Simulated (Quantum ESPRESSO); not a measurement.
# Tuning a hybrid functional on AlN

Aim: the gap of AlN for a series of mixing parameters, and the slope.

Calculated with Quantum ESPRESSO 7.5; DFT PBE, scalar-relativistic, plane waves, PseudoDojo norm-conserving pseudopotentials, table sr-pbe-0.4.1-standard, in the first sound run; inputs show where later runs differ.

This is a report of a sequence of runs, with most program output left out.

The database entry behind the starting cell differs from later determinations by our own check (inner coordinate u about 0.002 short), so it need not match the best structure at ambient conditions.

### 1. The starting structure

Symmetry: P6_3mc, No. 186, hexagonal system. The conventional cell has a = 3.113 Å, b = 3.113 Å, c = 4.981 Å, α = 90.00°, β = 90.00°, γ = 120.00°. Nearest to Al lie 4 N at 1.89 Å. Nearest to N lie 4 Al at 1.89 Å. Farther neighbours and most contacts between anions are not listed.

### 2. Ground state

The semilocal ground state, on a finer mesh, as the point of departure.

scf.in

```
&control
   calculation = 'scf'
   prefix = 'x'
   outdir = './tmp'
   pseudo_dir = './pseudo'
   tprnfor = .true.
   tstress = .true.
/
&system
   ibrav = 0
   nat = 4
   ntyp = 2
   ecutwfc = 84.0
   occupations = 'fixed'
   nbnd = 10
/
&electrons
   conv_thr = 1.0d-12
   mixing_beta = 0.7
   electron_maxstep = 100
/
ATOMIC_SPECIES
 Al     26.9815  Al.upf
 N      14.0070  N.upf
CELL_PARAMETERS angstrom
     3.113000000    0.000000000    0.000000000
    -1.556500000    2.695937000    0.000000000
     0.000000000    0.000000000    4.981000000
ATOMIC_POSITIONS crystal
 Al     0.333333000   0.666667000   0.000000000
 Al     0.666667000   0.333333000   0.500000000
 N      0.333333000   0.666667000   0.380000000
 N      0.666667000   0.333333000   0.880000000
K_POINTS automatic
 9 9 6 0 0 0
```

The run is started by

```
> OMP_NUM_THREADS=1 mpirun -n 4 pw.x -nk 4 -in scf.in > scf.out
```

The job ended after 13 s (4 MPI ranks of Arm Neoverse V2, shared host; peak memory 0.08 GiB).

This step gave:

| Quantity | Value |
| --- | --- |
| free energy | -696.3008 eV |
| energy per atom | -174.0752 eV |
| volume per atom | 10.45 Å³ |
| pressure | 3.355 GPa |
| gap on the ground-state mesh | 4.221 eV |

Force by atom:

| atom | x (eV/Å) | y (eV/Å) | z (eV/Å) | size |
| --- | --- | --- | --- | --- |
| Al1 | 0.000 | 0.000 | -0.131 | 0.131 |
| Al2 | 0.000 | 0.000 | -0.131 | 0.131 |
| N3 | 0.000 | 0.000 | 0.131 | 0.131 |
| N4 | 0.000 | 0.000 | 0.131 | 0.131 |

At this level the gap is 4.22 eV on the k-mesh of the self-consistent run, which can miss the band edges.

### 3. Hybrid run, α = 0.01

A share α of the semilocal exchange (in the screened form, of its short-range part) is replaced by exact exchange; cell, mesh and files are the same in all hybrid runs, which are listed by α.

This step: DFT HSE-type hybrid, scalar-relativistic, plane waves, PseudoDojo norm-conserving pseudopotentials, table sr-pbe-0.4.1-standard (Quantum ESPRESSO 7.5).

Changes to scf.in since step 2:

```diff
@@ -5,4 +5,4 @@
    pseudo_dir = './pseudo'
-   tprnfor = .true.
-   tstress = .true.
+   tprnfor = .false.
+   tstress = .false.
 /
@@ -13,7 +13,13 @@
    ecutwfc = 84.0
+   input_dft = 'hse'
    occupations = 'fixed'
    nbnd = 10
+   nqx1 = 3
+   nqx2 = 3
+   nqx3 = 2
+   ecutfock = 126
+   exx_fraction = 0.01
 /
 &electrons
-   conv_thr = 1.0d-12
+   conv_thr = 1.0d-08
    mixing_beta = 0.7
@@ -34,2 +40,2 @@
 K_POINTS automatic
- 9 9 6 0 0 0
+ 6 6 4 0 0 0
```

Run time: 22 s. Hardware: 4 MPI ranks; peak memory 0.52 GiB.

Numbers from this step:

* free energy: -695.9356 eV
* energy per atom: -173.9839 eV
* gap on the mesh of this run: 4.274 eV

At α = 0.01 the gap is 4.274 eV.

### 4. Hybrid run, α = 0.05

The geometry of step 3 again, with the exact exchange changed.

Changes to scf.in since step 3:

```diff
@@ -20,3 +20,3 @@
    ecutfock = 126
-   exx_fraction = 0.01
+   exx_fraction = 0.05
 /
```

Run time: 23 s. Hardware: 4 MPI ranks; peak memory 0.53 GiB; 91 s of CPU time.

At α = 0.05 the gap is 4.487 eV, +213 meV from α = 0.01.

### 5. Hybrid run, α = 0.1

The geometry of step 4 again, with the exact exchange changed.

Changes to scf.in since step 4:

```diff
@@ -20,3 +20,3 @@
    ecutfock = 126
-   exx_fraction = 0.05
+   exx_fraction = 0.1
 /
```

Wall time 30 s (4 MPI ranks); peak memory 0.53 GiB.

At α = 0.1 the gap is 4.758 eV, +270 meV from α = 0.05.

### 6. Hybrid run, α = 0.15

The geometry of step 5 again, with the exact exchange changed.

Changes to scf.in since step 5:

```diff
@@ -20,3 +20,3 @@
    ecutfock = 126
-   exx_fraction = 0.1
+   exx_fraction = 0.15
 /
```

Elapsed: 30 s, on 4 MPI ranks; peak memory 0.53 GiB; 2 min of CPU time.

At α = 0.15 the gap is 5.032 eV, +274 meV from α = 0.1.

### 7. Hybrid run, α = 0.2

Against step 6, at the same geometry, the exact exchange changes.

Changes to scf.in since step 6:

```diff
@@ -20,3 +20,3 @@
    ecutfock = 126
-   exx_fraction = 0.15
+   exx_fraction = 0.2
 /
```

Elapsed: 36 s, on 4 MPI ranks; peak memory 0.53 GiB.

At α = 0.2 the gap is 5.309 eV, +277 meV from α = 0.15.

### 8. Hybrid run, α = 0.25

The geometry of step 7 again, with the exact exchange changed.

Changes to scf.in since step 7:

```diff
@@ -20,3 +20,3 @@
    ecutfock = 126
-   exx_fraction = 0.2
+   exx_fraction = 0.25
 /
```

Wall time 36 s (4 MPI ranks); peak memory 0.53 GiB; 2.4 min of CPU time.

At α = 0.25 the gap is 5.589 eV, +280 meV from α = 0.2.

### 9. Hybrid run, α = 0.3

The geometry of step 8 again, with the exact exchange changed.

Changes to scf.in since step 8:

```diff
@@ -20,3 +20,3 @@
    ecutfock = 126
-   exx_fraction = 0.25
+   exx_fraction = 0.3
 /
```

Run time: 36 s. Hardware: 4 MPI ranks; peak memory 0.53 GiB.

At α = 0.3 the gap is 5.872 eV, +283 meV from α = 0.25.

### 10. Hybrid run, α = 0.35

Against step 9, at the same geometry, the exact exchange changes.

Changes to scf.in since step 9:

```diff
@@ -20,3 +20,3 @@
    ecutfock = 126
-   exx_fraction = 0.3
+   exx_fraction = 0.35
 /
```

It took 42 s on 4 MPI ranks; peak memory 0.53 GiB.

At α = 0.35 the gap is 6.158 eV, +286 meV from α = 0.3.

### 11. Hybrid run, α = 0.4

The geometry of step 10 again, with the exact exchange changed.

Changes to scf.in since step 10:

```diff
@@ -20,3 +20,3 @@
    ecutfock = 126
-   exx_fraction = 0.35
+   exx_fraction = 0.4
 /
```

Elapsed: 42 s, on 4 MPI ranks; peak memory 0.53 GiB.

At α = 0.4 the gap is 6.447 eV, +289 meV from α = 0.35.

### 12. Hybrid run, α = 0.45

The geometry of step 11 again, with the exact exchange changed.

Changes to scf.in since step 11:

```diff
@@ -20,3 +20,3 @@
    ecutfock = 126
-   exx_fraction = 0.4
+   exx_fraction = 0.45
 /
```

The job ended after 43 s (4 MPI ranks; peak memory 0.53 GiB).

At α = 0.45 the gap is 6.738 eV, +291 meV from α = 0.4.

### 13. What came out

```
α = 0.01 : gap 4.274 eV
α = 0.05 : gap 4.487 eV
α = 0.1  : gap 4.758 eV
α = 0.15 : gap 5.032 eV
α = 0.2  : gap 5.309 eV
α = 0.25 : gap 5.589 eV
α = 0.3  : gap 5.872 eV
α = 0.35 : gap 6.158 eV
α = 0.4  : gap 6.447 eV
α = 0.45 : gap 6.738 eV
```

**Reading.** The gap grows almost linearly with the share α of exact exchange: E_g = 4.20 eV + 5.60 eV · α, with a largest miss of 17 meV. The exchange is screened beyond 1/ω with ω = 0.106 per bohr, so only its short-range part is mixed in. The gap is read on the 6×6×4 mesh, with exchange summed on 3×3×2 points; an extremum off the mesh would lower it, and a coarse exchange sum shifts gap and slope. Total energies of these runs are not comparable with the semilocal one. The pseudopotentials and their core corrections were made with PBE.

[Launcher and loader lines and one remark on files are left out of these logs.]

[Logs are printed without paths, hosts, clocks, repeated set-up lines and the standing remarks that a program may print on its own settings, such as how far it seeks lower states.]

[Hosts, paths, dates, database ids (printed as entryN), source tags and the programs' standing remarks are cut or masked in the printed files.]
